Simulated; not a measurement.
# A frame of polycarbonate of ethylene with Li+ FSI- (capped chains of 2 units) from 250 K (94 atoms) under strain

How stiff is a frame of polycarbonate of ethylene with Li+ FSI- (capped chains of 2 units) from 250 K (94 atoms), and how do its levels respond to strain?

Program: an electronic-structure code. Level of theory: Kohn-Sham DFT, PBE+D3(BJ), PAW (set soft_2), plane waves. Results are calculated unless marked as measured.

**1. The starting structure**

The cell holds 94 atoms: 24 C, 22 O, 42 H, 1 N, 2 S, 2 F and 1 Li. Its edges and angles: a = 9.810 Å, b = 9.810 Å, c = 9.810 Å, α = 90.0°, β = 90.0°, γ = 90.0°. 3 polycarbonate of ethylene chains of 2 units with methyl end groups, 1 Li+, 1 FSI- placed at random, at 1.42 g/cm³; overlaps pushed apart, then 20 ps at 800 K with Joung-Cheatham ions (J. Phys. Chem. B 112, 9020 (2008)); MMFF94 bonds, angles, torsions, charges and radii (Halgren, J. Comput. Chem. 17, 490 (1996)) in harmonic and 12-6 forms; charges of ions scaled by 0.8. Snapshot after 30 ps at 250 K and fixed volume.

Limits known from the start: The network of contacts between molecules at the start is that of the classical potential that made the cell, and needn't be the one that DFT or experiment would give. Only the Γ point is sampled.

**2. Single point at the start**

A single point comes first, to see the forces before anything moves.

Contents of input.yaml:

```yaml
crystal:
  lattice:
    - [9.81011, 0.0, 0.0]
    - [0.0, 9.81011, 0.0]
    - [0.0, 0.0, 9.81011]
  atoms:
    - { symbol: C, position: [0.30366, 0.14952, 0.86542] }
    - { symbol: O, position: [0.25884, 0.09139, 0.74089] }
    - { symbol: C, position: [0.33605, 0.13171, 0.63038] }
    - { symbol: O, position: [0.29155, 0.12179, 0.51389] }
    - { symbol: O, position: [0.46564, 0.14543, 0.65767] }
    - { symbol: C, position: [0.54898, 0.15988, 0.54346] }
    - { symbol: C, position: [0.5296, 0.29147, 0.46547] }
    - { symbol: O, position: [0.49228, 0.39585, 0.55383] }
    - { symbol: C, position: [0.59559, 0.43926, 0.63085] }
    - { symbol: O, position: [0.71353, 0.40821, 0.61973] }
    - { symbol: O, position: [0.54463, 0.54329, 0.70772] }
    - { symbol: C, position: [0.64823, 0.62453, 0.75609] }
    - { symbol: C, position: [0.58278, 0.74172, 0.83194] }
    - { symbol: C, position: [0.51827, 0.84049, 0.73358] }
    - { symbol: H, position: [0.2234, 0.14322, 0.93623] }
    - { symbol: H, position: [0.39276, 0.08241, 0.89911] }
    - { symbol: H, position: [0.32469, 0.25439, 0.84346] }
    - { symbol: H, position: [0.53675, 0.07314, 0.47076] }
    - { symbol: H, position: [0.65981, 0.14702, 0.57956] }
    - { symbol: H, position: [0.62262, 0.3248, 0.41006] }
    - { symbol: H, position: [0.44127, 0.28404, 0.39735] }
    - { symbol: H, position: [0.71932, 0.57317, 0.82457] }
    - { symbol: H, position: [0.70195, 0.66719, 0.66959] }
    - { symbol: H, position: [0.50976, 0.70266, 0.89926] }
    - { symbol: H, position: [0.65027, 0.79934, 0.89327] }
    - { symbol: H, position: [0.45439, 0.91108, 0.77851] }
    - { symbol: H, position: [0.59591, 0.89296, 0.67178] }
    - { symbol: H, position: [0.459, 0.78933, 0.66204] }
    - { symbol: C, position: [0.86216, 0.5832, 0.33372] }
    - { symbol: O, position: [0.96839, 0.48635, 0.31483] }
    - { symbol: C, position: [0.04561, 0.45011, 0.42729] }
    - { symbol: O, position: [0.13385, 0.3576, 0.41642] }
    - { symbol: O, position: [0.02152, 0.52994, 0.53575] }
    - { symbol: C, position: [0.11721, 0.51228, 0.64457] }
    - { symbol: C, position: [0.21875, 0.64178, 0.65164] }
    - { symbol: O, position: [0.1358, 0.75411, 0.69377] }
    - { symbol: C, position: [0.08044, 0.82767, 0.59194] }
    - { symbol: O, position: [0.11266, 0.81464, 0.47327] }
    - { symbol: O, position: [0.99347, 0.90797, 0.65326] }
    - { symbol: C, position: [0.90724, 0.98248, 0.55597] }
    - { symbol: C, position: [0.95296, 0.13105, 0.56719] }
    - { symbol: C, position: [0.92295, 0.17117, 0.71146] }
    - { symbol: H, position: [0.91412, 0.67931, 0.36187] }
    - { symbol: H, position: [0.80925, 0.59776, 0.23759] }
    - { symbol: H, position: [0.78337, 0.55104, 0.40312] }
    - { symbol: H, position: [0.17185, 0.41355, 0.63171] }
    - { symbol: H, position: [0.05326, 0.50154, 0.73275] }
    - { symbol: H, position: [0.29409, 0.61939, 0.72747] }
    - { symbol: H, position: [0.27864, 0.65994, 0.55782] }
    - { symbol: H, position: [0.91587, 0.95312, 0.44306] }
    - { symbol: H, position: [0.80074, 0.97906, 0.58834] }
    - { symbol: H, position: [0.89528, 0.18908, 0.49164] }
    - { symbol: H, position: [0.06307, 0.1361, 0.55109] }
    - { symbol: H, position: [0.81298, 0.15537, 0.73737] }
    - { symbol: H, position: [0.95188, 0.27898, 0.73139] }
    - { symbol: H, position: [0.98434, 0.10533, 0.78215] }
    - { symbol: C, position: [0.38878, 0.44574, 0.06349] }
    - { symbol: O, position: [0.31404, 0.56082, 0.11382] }
    - { symbol: C, position: [0.19437, 0.56974, 0.04458] }
    - { symbol: O, position: [0.14291, 0.49474, 0.96256] }
    - { symbol: O, position: [0.14862, 0.69094, 0.08063] }
    - { symbol: C, position: [0.02045, 0.72069, 0.02054] }
    - { symbol: C, position: [0.00349, 0.87276, 0.02253] }
    - { symbol: O, position: [0.98823, 0.92322, 0.15543] }
    - { symbol: C, position: [0.95753, 0.05728, 0.1697] }
    - { symbol: O, position: [0.99147, 0.11686, 0.26955] }
    - { symbol: O, position: [0.89439, 0.10917, 0.05407] }
    - { symbol: C, position: [0.85473, 0.24737, 0.08963] }
    - { symbol: C, position: [0.77851, 0.32361, 0.98011] }
    - { symbol: C, position: [0.65352, 0.24344, 0.94621] }
    - { symbol: H, position: [0.33048, 0.35603, 0.08711] }
    - { symbol: H, position: [0.40892, 0.46074, 0.95878] }
    - { symbol: H, position: [0.48923, 0.42428, 0.10835] }
    - { symbol: H, position: [0.0095, 0.68791, 0.91365] }
    - { symbol: H, position: [0.93974, 0.66855, 0.08116] }
    - { symbol: H, position: [0.08021, 0.9344, 0.97302] }
    - { symbol: H, position: [0.91271, 0.89354, 0.96314] }
    - { symbol: H, position: [0.94474, 0.3082, 0.11619] }
    [... 10 atom lines left out ...]
    - { symbol: F, position: [0.44772, 0.60527, 0.35304] }
    - { symbol: S, position: [0.36937, 0.95413, 0.20366] }
    - { symbol: O, position: [0.25058, 0.04424, 0.20713] }
    - { symbol: O, position: [0.50486, 0.0175, 0.20645] }
    - { symbol: F, position: [0.35175, 0.90514, 0.04903] }
    - { symbol: Li, position: [0.1573, 0.15241, 0.34496] }
kpoints:
  mp_grid: { grid: [1, 1, 1] }
hamiltonian:
  xc: pbe
  dispersion: d3bj
scf:
  occupations: { method: fixed }
output:
  forces: true
```

Run with:

```bash
$ dft run input.yaml --threads 4 --pin off --max-ram 8192MiB --backend cpu --events-out ev --progress --plain --runs-dir out
```

Output:

```text
[...]
Pseudopotentials: kind: paw
Pseudopotential: C, paw, valence charge 4, recommended cutoff 420 eV (normal), C.paw
Pseudopotential: O, paw, valence charge 6, recommended cutoff 420 eV (normal), O.paw
Pseudopotential: H, paw, valence charge 1, recommended cutoff 420 eV (normal), H.paw
Pseudopotential: N, paw, valence charge 5, recommended cutoff 420 eV (normal), N.paw
Pseudopotential: S, paw, valence charge 6, recommended cutoff 420 eV (normal), S.paw
Pseudopotential: F, paw, valence charge 7, recommended cutoff 420 eV (normal), F.paw
Pseudopotential: Li, paw, valence charge 3, recommended cutoff 420 eV (normal), Li.paw
[... 5 lines on functional and potentials left out ...]
Crystal: 94 atoms, lattice volume = 944.108 Å³
Basis set: ecut = 420 eV, 18349 PW (Γ), exchange–correlation on 144×144×144 points (8 copies of the dense FFT grid, shifted against one another)
Bands: 246, of which v1, the nominal top of the filled ones, is band 152 counted from 1 (151 counted from 0)
Symmetry: 1 space group operations
Space group: P1 (ITA 1), of the structure as read, at distance tolerance 9.8e-5 Å
k-points: 1
[... 15 lines on functional and potentials left out ...]
Initial density: superposition of atomic densities (neutral atoms: chi_scale 0, normalization atom), corrected by the library's trained network
Initial wavefunctions: pseudopotential atomic-orbital guess
[...]
SCF iter   1: F=—  HF=-23177.482736 eV  |F-HF|=—  |Δ(HF+E_count)|=         —  Δρ=5.22e-3  dr2=3.60e-1  ethr=1.77e-3  ⟨swp⟩=4.0  Hψ=849  notcnv=0  defer=91
preconditioner: auto → Resta (q_TF=auto, 2.259 Å⁻¹)  ε∞=2.5  [insulator: Δε(μ)=4.249 eV  Ē_g=16.923 eV  n_scr=178 (ndim 8)  ℏωp=20.8 eV  f_vac=0.222  ε∞_Penn≈2.5]
SCF iter   2: F=—  HF=-23177.389632 eV  |F-HF|=—  |Δ(HF+E_count)|=   9.31e-2  Δρ=2.70e-3  dr2=8.33e-2  ethr=1.19e-4  ⟨swp⟩=2.0  Hψ=341  notcnv=0  defer=91
SCF iter   3: F=—  HF=-23177.382742 eV  |F-HF|=—  |Δ(HF+E_count)|=   6.89e-3  Δρ=1.65e-3  dr2=2.95e-2  ethr=2.74e-5  ⟨swp⟩=2.0  Hψ=303  notcnv=0  defer=41
automatic band count: iteration 3 solves 195 bands in place of 246: the levels show a gap, and the empty bands left out lie too high to hold charge; the band table lists the bands solved (type scf.n_extra_bands for more)
SCF iter   4: F=—  HF=-23177.376846 eV  |F-HF|=—  |Δ(HF+E_count)|=   5.90e-3  Δρ=5.92e-4  dr2=4.40e-3  ethr=9.72e-6  ⟨swp⟩=2.0  Hψ=336  notcnv=0  defer=41
SCF iter   5: F=—  HF=-23177.375993 eV  |F-HF|=—  |Δ(HF+E_count)|=   8.52e-4  Δρ=2.12e-4  dr2=5.24e-4  ethr=1.45e-6  ⟨swp⟩=2.0  Hψ=288  notcnv=0  defer=41
[...]
SCF iter   9: F=—  HF=-23177.377067 eV  |F-HF|=—  |Δ(HF+E_count)|=   1.13e-7  Δρ=5.54e-6  dr2=2.56e-7  ethr=6.94e-10  ⟨swp⟩=2.0  Hψ=304  notcnv=0  defer=39
SCF iter  10: F=-23177.377067 eV  HF=-23177.377067 eV  |F-HF|=2.72e-9  |Δ(HF+E_count)|=   6.34e-8  Δρ=2.01e-6  dr2=3.71e-8  ethr=3.29e-11  ⟨swp⟩=5.0  Hψ=617  notcnv=0
SCF 1 converged in 10 iterations: F = -23177.377067 eV  dr2 = 3.71e-8
[...]
SCF converged after 10 iterations
Free energy (F): -23177.377067 eV
Harris-Foulkes:  -23177.377067 eV  (|F-HF|=2.72e-9)
Internal energy: -23177.377067 eV  (E = F + TS)
E sigma→0 (E₀):  -23177.377067 eV
Fermi energy:    -0.166605 eV
--- Per-component energies (eV) ---
[...]
Σ components = -23177.377067   (vs F -23177.377067, Δ=0.00e0)
--- Forces (eV/Å), atoms counted from 1 ---
  atom   1  C      2.06955168    -1.36711735    -0.05692313
  atom   2  O      0.00675825     0.91055767    -2.13211381
  atom   3  C     -1.93555255    -2.73201127    -0.45284057
  atom   4  O     -0.36211976     0.44069422     0.35802702
[...]
atom  94  Li     0.53352673     0.25525357     0.60511761
  max |Σ_I F_I| component: 1.62e-4 eV/Å
```

Elapsed: 4.4 s, on 4 threads of Arm Neoverse V2, shared host; peak memory 1 GiB; 16 s of CPU time.

In the SCF lines HF is the Harris–Foulkes energy and dr2 the Hartree energy of the density residual, in eV; the loop may stop once dr2 is under the threshold and the program's other checks hold. Hψ counts applications of the Hamiltonian.

The r.m.s. force at the start is 0.99 eV/Å.

(Part 1 of 4 ends here.)

[Logs are printed without paths, hosts, clocks, repeated set-up lines and the standing remarks that a program may print on its own settings, such as how far it seeks lower states.]

[Hosts, paths, dates, database ids (printed as entryN), source tags and the programs' standing remarks are cut or masked in the printed files.]

[The MMFF94 radii named for the starting cell were scaled by 0.96; in molecules described by MMFF94, hydrogen bound to N, O or S took a small fixed 12-6 site in their place.]
